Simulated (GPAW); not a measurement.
Computed results, one entry a study.

**A 7-layer slab of Nb(110) in an electric field**

The cell holds 7 atoms: 7 Nb. Cell: a = 2.858 Å, b = 2.858 Å, c = 28.001 Å, α = 90.0°, β = 90.0°, γ = 70.5°. Vacuum lies along c.

* method: GPAW, PAW setups; slab in vacuum (and 2 further levels or steps)
* program: GPAW 26.7.0
* settings of one run: mode pw, cutoff 400 eV, PBE, k mesh (12, 12), fermi-dirac smearing, smearing width 0.1 eV, nbands 160, dipole on, probe 4.8 Å
* cost: 10 runs, 1.7 h in all on 1 thread of Intel Xeon 6975P-C (Granite Rapids), shared host (the runs of this entry)
* notes: The in-plane lattice was kept as typed, which isn’t the functional’s own and leaves some strain; spin-orbit coupling and temperature are left out.
* work function, upper and lower face: 4.500 and 4.542 eV
* dipole along the normal: 0.00183 e Å
* induced dipole per field: 0.778 e Å per V/Å
* out-of-plane polarisability per area, α/(ε0 A): 18.3 Å

The field induces 0.778 e Å per V/Å, a polarisable thickness α/(ε0 A) of 18.3 Å beside 14.0 Å between the outermost nuclei. A perfect conductor would give the distance between its two image planes; a dielectric of thickness t gives t(1 - 1/ε). The measured value for this face is 4.63 eV (as compiled in "Anisotropic work function of elemental crystals", 2019, arxiv:1902.07811); the relaxed upper face lies 0.13 eV under it with PBE. Measured work functions scatter by a tenth of an eV or more between methods.

[Hosts, paths, dates, database ids (printed as entryN), source tags and the programs' standing remarks are cut or masked in the printed files.]
